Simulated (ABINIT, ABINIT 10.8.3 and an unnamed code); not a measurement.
**Do two plane-wave codes agree on CsI (Pm-3m)?**

Wanted: a cross-check of GW on CsI (Pm-3m) between programs and kinds of potentials.

Method: PBE and many-body steps on it, plane waves, in ABINIT 10.8.3 and the unnamed code.

### Step 1. Starting point

Symmetry: Pm-3m, No. 221, cubic system. Conventional cell: a = 4.567 Å, b = 4.567 Å, c = 4.567 Å, α = 90.00°, β = 90.00°, γ = 90.00°. Nearest to Cs lie 8 I at 3.95 Å. Nearest to I lie 8 Cs at 3.95 Å. Farther neighbours and most contacts between anions are not listed.

The cell and positions come from the Crystallography Open Database and are kept as given unless a step says otherwise. Spin-orbit coupling is left out unless a step names it.

### Step 2. Empty states on the mesh, 4×4×4 mesh, 511 bands

This step: ABINIT 10.8.3; DFT, PBE, plane waves, norm-conserving pseudopotentials.

The sums over transitions need many empty states on a uniform mesh; this step solves for them.

The input, run.abi:

```
acell 3*1.0 Angstrom
rprim 
  4.566700000000 0.000000000000 0.000000000000
  0.000000000000 4.566700000000 0.000000000000
  0.000000000000 0.000000000000 4.566700000000
ntypat 2
znucl 55 53
natom 2
typat 1 2
xred 
  0.000000000000 0.000000000000 0.000000000000
  0.500000000000 0.500000000000 0.500000000000
pp_dirpath "pseudos"
pseudos "Cs.upf, I.upf"
ecut 31
ngkpt 4 4 4
nshiftk 1
shiftk 0 0 0
kptopt 1
chksymbreak 0
iscf -2
irdden 1
istwfk *1
nband 511
nbdbuf 46
tolwfr 1e-09
nstep 60
prtvol 0
indata_prefix "in"
outdata_prefix "out"
tmpdata_prefix "tmp"
```

Launch:

```
$ OMP_NUM_THREADS=1 mpirun -n 4 abinit run.abi > log
```

Numbers of over 12 decimals in the logs are rounded to 6 here.

Log:

```text
.Version 10.8.3 of ABINIT. v10.8.2 released Aug 2026.

 Symmetries : space group Pm -3 m (#221); Bravais cP (primitive cubic)
[... echo of the input left out ...]
== DATASET  1 ==================================================================
-   mpi_nproc: 4, omp_nthreads: 1 (-1 if OMP is not activated)

--- !DatasetInfo
iteration_state: {dtset: 1, }
dimensions: {natom: 2, nkpt: 10, mband: 511, nsppol: 1, nspinor: 1, nspden: 1, mpw: 5400, }
cutoff_energies: {ecut:  31.0, pawecutdg:  -1.0, }
[...]
6.14697    6.15650    6.15651    6.15652    6.15961    6.21834    6.21841    6.21864
   6.24339    6.26162    6.26261    6.28671    6.28677    6.28831    6.28976    6.29014
   6.29057    6.29134    6.29573    6.30653    6.32815    6.33084    6.34111
 prteigrs : prtvol=0 or 1, do not print more k-points.

== END DATASET(S) ==============================================================
================================================================================

 -outvars: echo values of variables after computation  --------
            nband         511
             nkpt          10
          spgroup         221
 [... the other variables as echoed above ...]

 Calculation completed.
```

It took 16 min on 4 MPI ranks of Intel Xeon 6975P-C (Granite Rapids), shared host; peak memory 0.77 GiB; 55 min of CPU time.

This step gave:

* gap: 3.883 eV
* k of the valence top: 0.5, 0.5, 0
* k of the conduction bottom: 0, 0, 0
* least direct gap: 3.969 eV
* k points computed: 10
* lowest point of the top converged band, above the valence top: 153.3272 eV

On this mesh the gap is 3.883 eV.

The density comes from a self-consistent run that is not shown.

### Step 3. Screening, 4×4×4 mesh, 194 bands, screening to 212.2 eV

The RPA dielectric matrix is built and inverted for each q.

This step: RPA screening on PBE, plane waves, norm-conserving pseudopotentials.

run.abi, as its differences from that of step 2:

```diff
@@ -20,10 +20,11 @@
 chksymbreak 0
-iscf -2
-irdden 1
 istwfk *1
-nband 511
-nbdbuf 46
-tolwfr 1e-09
-nstep 60
-prtvol 0
+occopt 1
+irdwfk 1
+optdriver 3
+nband 194
+ecuteps 7.8
+inclvkb 2
+awtr 1
+symchi 1
 indata_prefix "in"
```

Log:

```text
.Version 10.8.3 of ABINIT. v10.8.2 released Aug 2026.

 Symmetries : space group Pm -3 m (#221); Bravais cP (primitive cubic)
[... echo of the input left out ...]
== DATASET  1 ==================================================================
-   mpi_nproc: 4, omp_nthreads: 1 (-1 if OMP is not activated)

--- !DatasetInfo
iteration_state: {dtset: 1, }
dimensions: {natom: 2, nkpt: 10, mband: 194, nsppol: 1, nspinor: 1, nspden: 1, mpw: 5400, }
cutoff_energies: {ecut:  31.0, pawecutdg:  -1.0, }
electrons: {nelect:   1.60000000E+01, charge:   0.00000000E+00, occopt:   1.00000000E+00, tsmear:   1.00000000E-02, }

 SCREENING: Calculation of the susceptibility and dielectric matrices

 Based on a program developped by R.W. Godby, V. Olevano, G. Onida, and L. Reining.
 Incorporated in ABINIT by V. Olevano, G.-M. Rignanese, and M. Torrent.
.Using double precision arithmetic ; gwpc =  8

[... cell and pseudopotentials left out ...]
--------------------------------------------------------------------------------

 ==== K-mesh for the wavefunctions ====
 Number of points in the irreducible wedge :    10
[... list of points left out ...]
 Together with 48 symmetry operations and time-reversal symmetry
 yields    64 points in the full Brillouin Zone.

 ==== Q-mesh for the screening function ====
 Number of points in the irreducible wedge :    10
[... list of points left out ...]
 Together with 48 symmetry operations and time-reversal symmetry
 yields    64 points in the full Brillouin Zone.

 setmesh: FFT mesh size selected  =    36x   36x   36
          total number of points  =        46656

 vcoul_init : cutoff-mode = AUXILIARY_FUNCTION
 q-points for optical limit:   1
     1)      0.000010    0.000020    0.000030

- screening: taking advantage of time-reversal symmetry
- Maximum band index for partially occupied states nbvw = 8
- Remaining bands to be divided among processors   nbcw = 186
- Number of bands treated by each node ~46

 Number of electrons calculated from density =   16.0000; Expected =   16.0000
 average of density, n =  0.024895
 r_s =    2.1245
 omega_plasma =   15.2200 [eV]

 calculating chi0 at frequencies [eV] :
  1    0.000000E+00    0.000000E+00
  2    0.000000E+00    1.521996E+01

--------------------------------------------------------------------------------
  q-point number  1        q = ( 0.000000, 0.000000, 0.000000) [r.l.u.]
--------------------------------------------------------------------------------
[... chi0 elements left out ...]
 For q-point:  0.000010 0.000020 0.000030
  dielectric constant =   3.1232
  dielectric constant without local fields =   3.8026

  Average fulfillment of the sum rule on Im[epsilon] for q-point    1 :     96.94  [%]
[... wings left out ...]
  q-point number  2        q = ( 0.250000, 0.000000, 0.000000) [r.l.u.]
--------------------------------------------------------------------------------
[... chi0 elements left out ...]
  Average fulfillment of the sum rule on Im[epsilon] for q-point    2 :    105.70  [%]

 [... 8 further q-points ...]
```

It took 3.5 min on 4 MPI ranks; peak memory 2.3 GiB; 12 min of CPU time.

This step gave:

```
ε∞ with local fields, on this mesh, along the program's q direction : 3.123
the same without local fields                                       : 3.803
plasma frequency                                                    : 15.22 eV
plane waves in the screening matrix                                 : 691
```

Local fields lower ε∞ by 18 %.

### Step 4. ABINIT, norm-conserving, Godby-Needs plasmon pole

The self-energy is evaluated for the states that the input lists, and the levels follow from it, in one-shot runs by the linearised quasiparticle equation.

This step: G0W0 on PBE, plane waves, norm-conserving pseudopotentials.

run.abi, as its differences from that of step 3:

```diff
@@ -23,8 +23,17 @@
 irdwfk 1
-optdriver 3
+optdriver 4
 nband 194
+gwcalctyp 0
+ecutsigx 31
+symsigma 1
+nkptgw 2
+kptgw 
+  0.5000000000 0.5000000000 0.0000000000
+  0.0000000000 0.0000000000 0.0000000000
+bdgw 
+  6 10
+  6 11
 ecuteps 7.8
-inclvkb 2
-awtr 1
-symchi 1
+irdscr 1
+ppmodel 1
 indata_prefix "in"
```

Log:

```text
.Version 10.8.3 of ABINIT. v10.8.2 released Aug 2026.

 Symmetries : space group Pm -3 m (#221); Bravais cP (primitive cubic)
[... echo of the input left out ...]
== DATASET  1 ==================================================================
-   mpi_nproc: 4, omp_nthreads: 1 (-1 if OMP is not activated)

--- !DatasetInfo
iteration_state: {dtset: 1, }
dimensions: {natom: 2, nkpt: 10, mband: 194, nsppol: 1, nspinor: 1, nspden: 1, mpw: 5400, }
cutoff_energies: {ecut:  31.0, pawecutdg:  -1.0, }
electrons: {nelect:   1.60000000E+01, charge:   0.00000000E+00, occopt:   1.00000000E+00, tsmear:   1.00000000E-02, }

 SIGMA: Calculation of the GW corrections

 Based on a program developped by R.W. Godby, V. Olevano, G. Onida, and L. Reining.
 Incorporated in ABINIT by V. Olevano, G.-M. Rignanese, and M. Torrent.
.Using double precision arithmetic ; gwpc =  8

[... cell and pseudopotentials left out ...]
--------------------------------------------------------------------------------

 ==== K-mesh for the wavefunctions ====
 Number of points in the irreducible wedge :    10
[... list of points left out ...]
 Together with 48 symmetry operations and time-reversal symmetry
 yields    64 points in the full Brillouin Zone.

 ==== Q-mesh for screening function ====
 Number of points in the irreducible wedge :    10
[... list of points left out ...]
 Together with 48 symmetry operations and time-reversal symmetry
 yields    64 points in the full Brillouin Zone.

 vcoul_init : cutoff-mode = AUXILIARY_FUNCTION
 q-points for optical limit:   1
     1)      0.000010    0.000020    0.000030
 setmesh: FFT mesh size selected  =    45x   45x   45
          total number of points  =        91125

 Number of electrons calculated from density =   16.0000; Expected =   16.0000
 average of density, n =  0.024895
 r_s =    2.1245
 omega_plasma =   15.2200 [eV]

 === KS Band Gaps ===
  >>>> For spin  1
   Minimum direct gap =   3.9685 [eV], located at k-point      :   0.0000  0.0000  0.0000
   Fundamental gap    =   3.8826 [eV], Top of valence bands at :   0.5000  0.5000  0.0000
                                       Bottom of conduction at :   0.0000  0.0000  0.0000
 SIGMA fundamental parameters:
 PLASMON POLE MODEL  1
 number of plane-waves for SigmaX                 5257
 number of plane-waves for SigmaC and W            691
 number of plane-waves for wavefunctions          5257
 number of bands                                   194
 number of independent spin polarizations            1
 number of spinorial components                      1
 number of k-points in IBZ                          10
 number of q-points in IBZ                          10
 number of symmetry operations                      48
 number of k-points in BZ                           64
 number of q-points in BZ                           64
 number of frequencies for dSigma/dE                 9
 frequency step for dSigma/dE [eV]                0.25
 number of omega for Sigma on real axis              0
 max omega for Sigma on real axis  [eV]           0.00
 zcut for avoiding poles [eV]                     0.10

 EPSILON^-1 parameters (SCR file):
 dimension of the eps^-1 matrix on file            691
 dimension of the eps^-1 matrix used               691
 number of plane-waves for wavefunctions          5257
 number of bands                                   194
 number of q-points in IBZ                          10
 number of frequencies                               2
 number of real frequencies                          1
 number of imag frequencies                          1

 matrix elements of self-energy operator (all in [eV])

 Perturbative Calculation

--- !SelfEnergy_ee
iteration_state: {dtset: 1, }
kpoint     : [   0.500,    0.500,    0.000, ]
spin       : 1
KS_gap     :    4.255
QP_gap     :    6.067
Delta_QP_KS:    1.812
data: !SigmaeeData |
     Band     E0 <VxcDFT>   SigX SigC(E0)      Z dSigC/dE  Sig(E)    E-E0       E
        6   0.521 -10.693 -14.016   1.498   0.796  -0.256 -12.146  -1.453  -0.932
        7   0.521 -10.693 -14.016   1.498   0.796  -0.256 -12.146  -1.453  -0.932
        8   1.377 -11.175 -14.175   1.330   0.801  -0.249 -12.512  -1.337   0.039
        9   5.632  -6.875  -3.183  -3.127   0.841  -0.189  -6.400   0.475   6.107
       10   6.310  -7.494  -3.617  -3.161   0.838  -0.193  -6.894   0.600   6.910

--- !SelfEnergy_ee
iteration_state: {dtset: 1, }
kpoint     : [   0.000,    0.000,    0.000, ]
spin       : 1
KS_gap     :    3.968
QP_gap     :    5.758
Delta_QP_KS:    1.790
data: !SigmaeeData |
     Band     E0 <VxcDFT>   SigX SigC(E0)      Z dSigC/dE  Sig(E)    E-E0       E
        6   1.291 -11.162 -14.184   1.337   0.801  -0.249 -12.512  -1.350  -0.059
        7   1.291 -11.162 -14.184   1.337   0.801  -0.249 -12.512  -1.350  -0.059
        8   1.291 -11.162 -14.184   1.337   0.801  -0.249 -12.512  -1.350  -0.059
        9   5.259  -6.867  -3.168  -3.178   0.844  -0.185  -6.428   0.440   5.699
       10   5.570  -6.929  -3.251  -3.081   0.840  -0.191  -6.428   0.501   6.071
       11   5.570  -6.929  -3.251  -3.081   0.840  -0.191  -6.428   0.501   6.071

== END DATASET(S) ==============================================================
================================================================================

 -outvars: echo values of variables after computation  --------
           etotal      0.0000000000E+00
            nband         194
             nkpt          10
          spgroup         221
 [... the other variables as echoed above ...]

 Calculation completed.
```

It took 5.1 min on 4 MPI ranks; peak memory 3.2 GiB; 18 min of CPU time.

Numbers from this step:

* G0W0 gap on the points computed: 5.66 eV
* starting gap on the mesh: 3.883 eV
* k of the valence top: 0.5, 0.5, 0
* k of the conduction bottom: 0, 0, 0
* Z at the valence top: 0.801
* Z at the conduction bottom: 0.844
* least direct G0W0 gap on the computed points: 5.758 eV

The gap on the mesh goes from 3.88 eV to 5.66 eV, a correction of +1.78 eV.

(Continued in part 2 of 2.)

[Paths, hosts, dates, memory and timing lines, banners, echoed tables and standing remarks are left out of the program output.]

[Logs are printed without paths, hosts, clocks, repeated set-up lines and the standing remarks that a program may print on its own settings, such as how far it seeks lower states.]

[Runs of the session that timed out or met a known fault of the program may be left out.]

[Hosts, paths, dates, database ids (printed as entryN), source tags and the programs' standing remarks are cut or masked in the printed files.]

[G0W0 gaps are taken among the corrected bands and points alone; a level outside them can change the order at an edge.]

[Where the unnamed code stands beside ABINIT at settings called matched, ABINIT's density can come from a denser mesh and the files from another edition; pairs whose starting gaps differed by over 0.03 eV were left out, so agreement reads better than it is.]
